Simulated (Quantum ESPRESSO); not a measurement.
# LiBr (Fm-3m): potentials for phonons, part 2 of 3

Wanted: the same phonon run on LiBr (Fm-3m) at several levels.

Quantum ESPRESSO 7.5; DFT LDA, scalar-relativistic, plane waves, PseudoDojo norm-conserving pseudopotentials.

So far. Step 2 (A first look): A gap of 4.6 eV opens on this mesh, so the crystal is taken as an insulator; the start stands at -3.0 GPa. Step 5 (Self-consistent run for the response): The cell stands at -0.004 GPa, close enough for phonons.

### Step 6. Zone-centre response

At q = 0 one unit cell holds all displacements; symmetry groups them into irreducible representations that are solved one by one. The response to a field gives ε∞ and the Born charges, which polar modes need.

The input, ph.in:

```
phonons
&INPUTPH
  prefix = 'x'
  outdir = './tmp'
  fildyn = 'g.dyn'
  tr2_ph = 1.0d-18
  epsil  = .true.
/
0.000000000000 0.000000000000 0.000000000000
```

Run with:

```
$ OMP_NUM_THREADS=1 mpirun -n 4 ph.x -nk 4 -in ph.in > ph.out
```

The log of the run:

```text
[banners, grids, parts of the stress and lines that vanish by symmetry left out]
[banner, memory and clock lines left out]
Program PHONON v.7.5

     ./tmp/x.save/

     IMPORTANT: XC functional enforced from input :
     Exchange-correlation= PW
                           (   1   4   0   0   0   0   0)
     Any further DFT definition will be discarded
     Please, verify this is what you really want

     G-vector sticks info

     Reading collected, re-writing distributed wavefunctions in ./tmp/

     Number and degeneracy of irreps per q-point
       N         xq(1)         xq(2)         xq(3)   N irreps
       1   0.000000000   0.000000000   0.000000000       2
        3   3

     Calculation of q =    0.0000000   0.0000000   0.0000000

     phonons

     bravais-lattice index     =            0
     lattice parameter (alat)  =       7.0849  a.u.
     unit-cell volume          =     251.4654 (a.u.)^3
     number of atoms/cell      =            2
     number of atomic types    =            2
     kinetic-energy cut-off    =      66.0000  Ry
     charge density cut-off    =     264.0000  Ry
     convergence threshold     =      1.0E-18
     beta                      =       0.7000
     number of iterations used =            4
     Exchange-correlation= PW
                           (   1   4   0   0   0   0   0)

     celldm(1)=    7.08486  celldm(2)=    0.00000  celldm(3)=    0.00000
     celldm(4)=    0.00000  celldm(5)=    0.00000  celldm(6)=    0.00000

     crystal axes: (cart. coord. in units of alat)
               a(1) = (  0.0000  0.7071  0.7071 )
               a(2) = (  0.7071  0.0000  0.7071 )
               a(3) = (  0.7071  0.7071  0.0000 )

     reciprocal axes: (cart. coord. in units 2 pi/alat)
               b(1) = ( -0.7071  0.7071  0.7071 )
               b(2) = (  0.7071 -0.7071  0.7071 )
               b(3) = (  0.7071  0.7071 -0.7071 )

     Atoms inside the unit cell:

     Cartesian axes

     site n.  atom      mass           positions (alat units)
        1  Li      6.9400   tau(    1) = (    0.00000    0.00000    0.00000  )
        2  Br     79.9040   tau(    2) = (    0.70711    0.70711    0.70711  )

     Computing dynamical matrix for
                    q = (   0.0000000   0.0000000   0.0000000 )

     49 Sym.Ops. (with q -> -q+G )

     G cutoff =  335.6652  (  18149 G-vectors)     FFT grid: ( 40, 40, 40)
     number of k points=    16
                       cart. coord. in units 2pi/alat
        k(    1) = (   0.0000000   0.0000000   0.0000000), wk =   0.0092593
        k(    2) = (   0.1178511   0.1178511  -0.1178511), wk =   0.0740741
        k(    3) = (   0.2357023   0.2357023  -0.2357023), wk =   0.0740741
        [... further k-points left out ...]

     PseudoPot. # 1 for Li read from file:
     ./pseudo/Li.upf
     Pseudo is Norm-conserving, Zval =  3.0
     Using radial grid of 1944 points,  4 beta functions with:
                l(1) =   0
                l(2) =   0
                l(3) =   1
                l(4) =   1

     PseudoPot. # 2 for Br read from file:
     ./pseudo/Br.upf
     Pseudo is Norm-conserving + core correction, Zval =  7.0
     Using radial grid of 1084 points,  6 beta functions with:
                l(1) =   0
                l(2) =   0
                l(3) =   1
                l(4) =   1
                l(5) =   2
                l(6) =   2

     Mode symmetry, O_h (m-3m)  point group:

     Electric field:
     Dielectric constant
     Born effective charges as d Force / d E

     Atomic displacements:
     There are    2 irreducible representations

     Representation     1      3 modes -  To be done

     Representation     2      3 modes -  To be done

     Alpha used in Ewald sum =   2.7000

     Electric Fields Calculation

      iter #   1   av.it.:   6.2
      thresh= 1.000E-02 alpha_mix =  0.700 |ddv_scf|^2 =  1.717E-07

      iter #   2   av.it.:  10.6
      thresh= 4.144E-05 alpha_mix =  0.700 |ddv_scf|^2 =  1.152E-08

      iter #   3   av.it.:  10.6
      thresh= 1.073E-05 alpha_mix =  0.700 |ddv_scf|^2 =  6.621E-11

      iter #   4   av.it.:  10.9
      thresh= 8.137E-07 alpha_mix =  0.700 |ddv_scf|^2 =  6.098E-13

      iter #   5   av.it.:  10.7
      thresh= 7.809E-08 alpha_mix =  0.700 |ddv_scf|^2 =  2.704E-15

      iter #   6   av.it.:  11.1
      thresh= 5.200E-09 alpha_mix =  0.700 |ddv_scf|^2 =  1.938E-17

      iter #   7   av.it.:  11.4
      thresh= 4.403E-10 alpha_mix =  0.700 |ddv_scf|^2 =  4.747E-20

     End of electric fields calculation

          Dielectric constant in cartesian axis

          (       3.741170725       0.000000000       0.000000000 )
          (       0.000000000       3.741170725       0.000000000 )
          (       0.000000000       0.000000000       3.741170725 )

          Effective charges (d Force / dE) in cartesian axis without acoustic sum rule applied (asr)

           atom    1  Li    Mean Z*:        1.21366
      Ex  (        1.21366       -0.00000       -0.00000 )
      Ey  (       -0.00000        1.21366       -0.00000 )
      Ez  (       -0.00000       -0.00000        1.21366 )
           atom    2  Br    Mean Z*:       -1.22968
      Ex  (       -1.22968        0.00000        0.00000 )
      Ey  (        0.00000       -1.22968        0.00000 )
      Ez  (        0.00000        0.00000       -1.22968 )

          Effective charges Sum: Mean:       -0.01602
             -0.01602        0.00000       -0.00000
              0.00000       -0.01602        0.00000
              0.00000        0.00000       -0.01602

          Effective charges (d Force / dE) in cartesian axis with asr applied:
           atom    1  Li    Mean Z*:        1.22167
      E*x (        1.22167       -0.00000       -0.00000 )
      E*y (       -0.00000        1.22167       -0.00000 )
      E*z (       -0.00000       -0.00000        1.22167 )
           atom    2  Br    Mean Z*:       -1.22167
      E*x (       -1.22167        0.00000        0.00000 )
      E*y (        0.00000       -1.22167        0.00000 )
      E*z (        0.00000        0.00000       -1.22167 )

     Representation #   1 modes #   1   2   3

     Self-consistent Calculation

      iter #   1   av.it.:   6.4
      thresh= 1.000E-02 alpha_mix =  0.700 |ddv_scf|^2 =  1.387E-07

      iter #   2   av.it.:  11.4
      thresh= 3.724E-05 alpha_mix =  0.700 |ddv_scf|^2 =  7.085E-09

      iter #   3   av.it.:  11.3
      thresh= 8.417E-06 alpha_mix =  0.700 |ddv_scf|^2 =  1.802E-10

      iter #   4   av.it.:  11.1
      thresh= 1.342E-06 alpha_mix =  0.700 |ddv_scf|^2 =  2.821E-13

      iter #   5   av.it.:  11.5
      thresh= 5.312E-08 alpha_mix =  0.700 |ddv_scf|^2 =  1.481E-15

      iter #   6   av.it.:  11.1
      thresh= 3.849E-09 alpha_mix =  0.700 |ddv_scf|^2 =  1.871E-17

      iter #   7   av.it.:  11.5
      thresh= 4.325E-10 alpha_mix =  0.700 |ddv_scf|^2 =  5.554E-20

     End of self-consistent calculation

     Convergence has been achieved

     Representation #   2 modes #   4   5   6

     Self-consistent Calculation

      iter #   1   av.it.:   5.7
      thresh= 1.000E-02 alpha_mix =  0.700 |ddv_scf|^2 =  8.680E-08

      iter #   2   av.it.:  11.4
      thresh= 2.946E-05 alpha_mix =  0.700 |ddv_scf|^2 =  2.511E-09

      iter #   3   av.it.:  11.9
      thresh= 5.011E-06 alpha_mix =  0.700 |ddv_scf|^2 =  1.420E-10

      iter #   4   av.it.:  11.8
      thresh= 1.192E-06 alpha_mix =  0.700 |ddv_scf|^2 =  1.014E-12

      iter #   5   av.it.:  11.9
      thresh= 1.007E-07 alpha_mix =  0.700 |ddv_scf|^2 =  4.391E-15

      iter #   6   av.it.:  11.4
      thresh= 6.626E-09 alpha_mix =  0.700 |ddv_scf|^2 =  8.159E-18

      iter #   7   av.it.:  11.6
      thresh= 2.856E-10 alpha_mix =  0.700 |ddv_scf|^2 =  1.236E-19

     End of self-consistent calculation

     Convergence has been achieved

     Number of q in the star =    1
     List of q in the star:
          1   0.000000000   0.000000000   0.000000000

          Dielectric constant in cartesian axis

          (       3.741170725       0.000000000       0.000000000 )
          (       0.000000000       3.741170725       0.000000000 )
          (       0.000000000       0.000000000       3.741170725 )

          Effective charges (d Force / dE) in cartesian axis without acoustic sum rule applied (asr)

           atom    1  Li    Mean Z*:        1.21366
      Ex  (        1.21366       -0.00000       -0.00000 )
      Ey  (       -0.00000        1.21366       -0.00000 )
      Ez  (       -0.00000       -0.00000        1.21366 )
           atom    2  Br    Mean Z*:       -1.22968
      Ex  (       -1.22968        0.00000        0.00000 )
      Ey  (        0.00000       -1.22968        0.00000 )
      Ez  (        0.00000        0.00000       -1.22968 )

          Effective charges Sum: Mean:       -0.01602
             -0.01602        0.00000       -0.00000
              0.00000       -0.01602        0.00000
              0.00000        0.00000       -0.01602

          Effective charges (d Force / dE) in cartesian axis with asr applied:
           atom    1  Li    Mean Z*:        1.22167
      E*x (        1.22167       -0.00000       -0.00000 )
      E*y (       -0.00000        1.22167       -0.00000 )
      E*z (       -0.00000       -0.00000        1.22167 )
           atom    2  Br    Mean Z*:       -1.22167
      E*x (       -1.22167        0.00000        0.00000 )
      E*y (        0.00000       -1.22167        0.00000 )
      E*z (        0.00000        0.00000       -1.22167 )

     Diagonalizing the dynamical matrix

     q = (    0.000000000   0.000000000   0.000000000 )

 **************************************************************************
     freq (    1) =       0.016765 [THz] =       0.559219 [cm-1]
     freq (    2) =       0.016765 [THz] =       0.559219 [cm-1]
     freq (    3) =       0.016765 [THz] =       0.559219 [cm-1]
     freq (    4) =       5.959524 [THz] =     198.788339 [cm-1]
     freq (    5) =       5.959524 [THz] =     198.788339 [cm-1]
     freq (    6) =       5.959524 [THz] =     198.788339 [cm-1]
 **************************************************************************

     Mode symmetry, O_h (m-3m)  point group:

     freq (   1-   3) =          0.6  [cm-1]   --> T_1u G_15  G_4- I
     freq (   4-   6) =        198.8  [cm-1]   --> T_1u G_15  G_4- I
```

Run time: 20 s. Hardware: 4 MPI ranks of Arm Neoverse V2, shared host; 81 s of CPU time.

Read from the output:

```
miss of the charge sum rule                                       : 0.01602 e
largest acoustic frequency at the zone centre before the sum rule : 0.56 cm⁻¹
highest optical zone-centre mode (no LO-TO term)                  : 198.8 cm⁻¹
lowest optical zone-centre mode                                   : 198.8 cm⁻¹
mean high-frequency dielectric constant                           : 3.741
largest Born charge in size (third of the trace)                  : 1.230 e
```

Born charge (rows field, columns displacement), before the sum rule (e), principal values of the symmetric part by kind of site:

```tsv
atom	atoms with these values	low	middle	high	mean
Li1	1	1.21	1.21	1.21	1.21
Br2	1	-1.23	-1.23	-1.23	-1.23
```

In full for Br2:

```
-1.23  0.00  0.00
 0.00 -1.23  0.00
 0.00  0.00 -1.23
```

High-frequency dielectric tensor:

```
3.74 0.00 0.00
0.00 3.74 0.00
0.00 0.00 3.74
```

The acoustic modes at Γ come out as far as 0.6 cm⁻¹ from zero, where they should vanish, a small numerical error; the Born charges miss their sum rule by 0.016 e, which is good.

### Step 7. Zone-centre analysis

A rigid shift of the crystal must cost nothing, but grids and finite bases break this; the acoustic sum rule is imposed before the matrix is diagonalised again. With Born charges the intensities follow, and the static dielectric tensor.

The input, dynmat.in:

```
&INPUT
  fildyn = 'g.dyn'
  asr    = 'simple'
  fileig = 'dynmat.eig'
  lperm  = .true.
/
```

Run with:

```
$ dynmat.x -in dynmat.in > dynmat.out
```

The log of the run:

```text
[banner, memory and clock lines left out]
Program DYNMAT v.7.5

     Reading Dynamical Matrix from file g.dyn
     ...Force constants read
     ...epsilon and Z* read
     A direction for q was not specified:TO-LO splitting will be absent

     Polarizability (A^3 units)
     multiply by 0.522542 for Clausius-Mossotti correction
         8.128451    0.000000    0.000000
         0.000000    8.128451    0.000000
         0.000000    0.000000    8.128451

     IR activities are in (D/A)^2/amu units

# mode   [cm-1]    [THz]      IR
    1     -0.00   -0.0000    0.0000
    2     -0.00   -0.0000    0.0000
    3      0.00    0.0000    0.0000
    4    198.77    5.9590    5.3925
    5    198.77    5.9590    5.3925
    6    198.77    5.9590    5.3925

Electronic dielectric permittivity tensor (relative, adimensional)
         3.741171    0.000000    0.000000
         0.000000    3.741171    0.000000
         0.000000    0.000000    3.741171

 ... with zone-center polar mode contributions
        11.552974   -0.000000    0.000000
        -0.000000   11.552974    0.000000
         0.000000    0.000000   11.552974
```

It took 0.48 s on 1 thread.

This step gave:

- mean static dielectric constant: 11.55

Unit eigenvectors of the mass-weighted matrix after the sum rule; no LO-TO term. Modes at Γ, with each element's share of the kinetic energy:

```tsv
mode	frequency (cm⁻¹)	symmetry	Li %	Br %
1	0.0	acoustic	8	92
2	0.0	acoustic	8	92
3	0.0	acoustic	8	92
4	198.8	T1u	92	8
5	198.8	T1u	92	8
6	198.8	T1u	92	8
```

Displacements in mode 6 (198.8 cm⁻¹), the largest set to 1:
```
Li1  0.00  1.00  0.00
Br2  0.00 -0.09  0.00
```

Degenerate modes summed, no LO-TO term. Infrared lines, with heights relative to the strongest:

```tsv
position (cm⁻¹)	lines merged	label	IR intensity, relative
199	3	T1u	100
```

Static dielectric tensor (ions relaxed, fixed cell):

```
11.55  0.00  0.00
 0.00 11.55  0.00
 0.00  0.00 11.55
```

The rule moves no optical mode by more than 0.1 cm⁻¹.

### Step 8. The LO-TO splitting (1 0 0)

A longitudinal polar mode sets up a macroscopic field that stiffens it; the term hangs on the direction from which q goes to zero.

The input, dynmat.in:

```
&INPUT
  fildyn = 'g.dyn'
  asr    = 'simple'
  fileig = 'dynmat.eig'
  q(1)   = 1.0
  q(2)   = 0.0
  q(3)   = 0.0
/
```

Run with:

```
$ dynmat.x -in dynmat.in > dynmat.out
```

The log of the run:

```text
[banner, memory and clock lines left out]
Program DYNMAT v.7.5

     Reading Dynamical Matrix from file g.dyn
     ...Force constants read
     ...epsilon and Z* read

     Polarizability (A^3 units)
     multiply by 0.522542 for Clausius-Mossotti correction
         8.128451    0.000000    0.000000
         0.000000    8.128451    0.000000
         0.000000    0.000000    8.128451

     IR activities are in (D/A)^2/amu units

# mode   [cm-1]    [THz]      IR
    1     -0.00   -0.0000    0.0000
    2     -0.00   -0.0000    0.0000
    3      0.00    0.0000    0.0000
    4    198.77    5.9590    5.3925
    5    198.77    5.9590    5.3925
    6    349.30   10.4717    5.3925
```

It took 0.47 s on 1 thread.

Read from the output:

```yaml
highest_mode_moved_by_the_lo_to_term: 349.3 cm⁻¹
```

Zone-centre frequencies as printed; negative means imaginary. Modes:

```tsv
mode	frequency (cm⁻¹)
1	0
2	0
3	0
4	198.8
5	198.8
6	349.3
```

The field moves one mode, from 199 to 349 cm⁻¹; the others stay.

### Step 9. Relaxation, LDA, GBRV ultrasoft

The potential files change with the level, under the same file names as before.

This step: DFT LDA, scalar-relativistic, plane waves, GBRV ultrasoft pseudopotentials (Quantum ESPRESSO 7.5).

The input, relax.in:

```
&CONTROL
  calculation   = 'vc-relax'
  prefix        = 'x'
  outdir        = './tmp'
  pseudo_dir    = './pseudo'
  tprnfor       = .true.
  tstress       = .true.
  forc_conv_thr = 2.0d-05
  etot_conv_thr = 1.0d-07
  nstep         = 40
/
&SYSTEM
  ibrav       = 0
  nat         = 2
  ntyp        = 2
  ecutwfc     = 45.0
  ecutrho     = 270.0
  occupations = 'fixed'
  nbnd        = 7
/
&ELECTRONS
  conv_thr         = 1.0d-11
  mixing_beta      = 0.7
  electron_maxstep = 100
/
&IONS
/
&CELL
  press_conv_thr = 0.2
/
ATOMIC_SPECIES
 Li      6.9400  Li.upf
 Br     79.9040  Br.upf
CELL_PARAMETERS angstrom
     0.000000000    2.651045574    2.651045574
     2.651045574    0.000000000    2.651045574
     2.651045574    2.651045574    0.000000000
ATOMIC_POSITIONS crystal
 Li     0.000000000   0.000000000   0.000000000
 Br     0.500000000   0.500000000   0.500000000
K_POINTS automatic
 6 6 6 0 0 0
```

Run with:

```
$ OMP_NUM_THREADS=1 mpirun -n 4 pw.x -nk 4 -in relax.in > relax.out
```

The log of the run:

```text
[banners, grids, parts of the stress and lines that vanish by symmetry left out]
[banner, memory and clock lines left out]
Program PWSCF v.7.5

[...]
kinetic-energy cutoff     =      45.0000  Ry
     charge density cutoff     =     270.0000  Ry
     scf convergence threshold =      1.0E-11
[...]
energy convergence thresh.=      1.0E-07
     force convergence thresh. =      2.0E-05
     press convergence thresh. =      2.0E-01
     Exchange-correlation=  SLA  PZ   NOGX NOGC
                           (   1   1   0   0   0   0   0)
[...]
48 Sym. Ops., with inversion, found
[...]
number of k points=    16
[...]
End of self-consistent calculation
[...]
highest occupied, lowest unoccupied level (ev):     2.7631    7.9330
!    total energy              =     -61.08804675 Ry
[...]
convergence has been achieved in   8 iterations
[...]
charge density cutoff     =     270.0000  Ry
     scf convergence threshold =      1.0E-13
[...]
press convergence thresh. =      2.0E-01
     Exchange-correlation=  SLA  PZ   NOGX NOGC
                           (   1   1   0   0   0   0   0)
[...]
48 Sym. Ops., with inversion, found
[...]
number of k points=    16
[...]
c_bands:  1 eigenvalues not converged
[...]
End of self-consistent calculation
[...]
highest occupied, lowest unoccupied level (ev):     2.7168    7.8621
!    total energy              =     -61.08805731 Ry
[...]
convergence has been achieved in  10 iterations
[...]
atom    1 type  1   force =     0.00000000   -0.00000000   -0.00000000
     atom    2 type  2   force =     0.00000000    0.00000000   -0.00000000
     Total force =     0.000000     Total SCF correction =     0.000000
[...]
total   stress  (Ry/bohr**3)                   (kbar)     P=        0.01
[...]
XML data file, charge density, pseudopotentials, collected wavefunctions
```

Wall time 5.6 s (4 MPI ranks); 22 s of CPU time.

Step by step:

```tsv
step	energy less that of the first step (eV)	largest force (eV/Å)	pressure (GPa)	volume (Å³)
1	0.0000	0.0000	0.16	37.26
2	0.0000	0.0000	0.13	37.29
3	-0.0001	0.0000	0.10	37.33
4	-0.0001	0.0000	0.06	37.38
5	-0.0001	0.0000	0.00	37.44
6	-0.0001	0.0000	0.00	37.44
7	-0.0001	0.0000	0.00	37.44
```

```tsv
conventional cell, symmetrised	before	after	change
a (Å)	5.302	5.310	+0.2 %
b (Å)	5.302	5.310	+0.2 %
c (Å)	5.302	5.310	+0.2 %
volume (Å³/atom)	18.63	18.72	+0.5 %
```

Final coordinates:

```xyz
2
Lattice="0.0000 2.6552 2.6552 2.6552 0.0000 2.6552 2.6552 2.6552 0.0000" Properties=species:S:1:pos:R:3 pbc="T T T"
Li    0.0000    0.0000    0.0000
Br    2.6552    2.6552    2.6552
```

Numbers from this step:

| Item | Value |
| --- | --- |
| volume per atom | 18.72 Å³ |
| pressure | 0.001 GPa |
| gap on the k-mesh | 5.145 eV |

The volume changes by +0.5 % from the cell with which this run began.

### Step 10. Self-consistent run for the response, LDA, GBRV ultrasoft

The input, scf.in:

```
&CONTROL
  calculation = 'scf'
  prefix      = 'x'
  outdir      = './tmp'
  pseudo_dir  = './pseudo'
  tprnfor     = .true.
  tstress     = .true.
/
&SYSTEM
  ibrav       = 0
  nat         = 2
  ntyp        = 2
  ecutwfc     = 45.0
  ecutrho     = 270.0
  occupations = 'fixed'
  nbnd        = 7
/
&ELECTRONS
  conv_thr         = 1.0d-12
  mixing_beta      = 0.7
  electron_maxstep = 100
/
ATOMIC_SPECIES
 Li      6.9400  Li.upf
 Br     79.9040  Br.upf
CELL_PARAMETERS angstrom
     0.000000000    2.655204191    2.655204191
     2.655204191    0.000000000    2.655204191
     2.655204191    2.655204191    0.000000000
ATOMIC_POSITIONS crystal
 Li     0.000000000   0.000000000   0.000000000
 Br     0.500000000   0.500000000   0.500000000
K_POINTS automatic
 6 6 6 0 0 0
```

Run with:

```
$ OMP_NUM_THREADS=1 mpirun -n 4 pw.x -nk 4 -in scf.in > scf.out
```

The log of the run:

```text
[banners, grids, parts of the stress and lines that vanish by symmetry left out]
[banner, memory and clock lines left out]
Program PWSCF v.7.5

[...]
kinetic-energy cutoff     =      45.0000  Ry
     charge density cutoff     =     270.0000  Ry
     scf convergence threshold =      1.0E-12
[...]
Exchange-correlation=  SLA  PZ   NOGX NOGC
                           (   1   1   0   0   0   0   0)
[...]
48 Sym. Ops., with inversion, found
[...]
number of k points=    16
[...]
End of self-consistent calculation
[...]
highest occupied, lowest unoccupied level (ev):     2.7168    7.8621
!    total energy              =     -61.08805731 Ry
[...]
convergence has been achieved in  10 iterations
[...]
atom    1 type  1   force =    -0.00000000    0.00000000    0.00000000
     atom    2 type  2   force =     0.00000000   -0.00000000   -0.00000000
     Total force =     0.000000     Total SCF correction =     0.000000
[...]
total   stress  (Ry/bohr**3)                   (kbar)     P=        0.01
[...]
XML data file, charge density, pseudopotentials, collected wavefunctions
```

Run time: 1.8 s. Hardware: 4 MPI ranks.

(Continued in part 3 of 3.)

[Host names and launcher messages were left out of these logs when they were recorded.]

[Logs are printed without paths, hosts, clocks, repeated set-up lines and the standing remarks that a program may print on its own settings, such as how far it seeks lower states.]

[Hosts, paths, dates, database ids (printed as entryN), source tags and the programs' standing remarks are cut or masked in the printed files.]
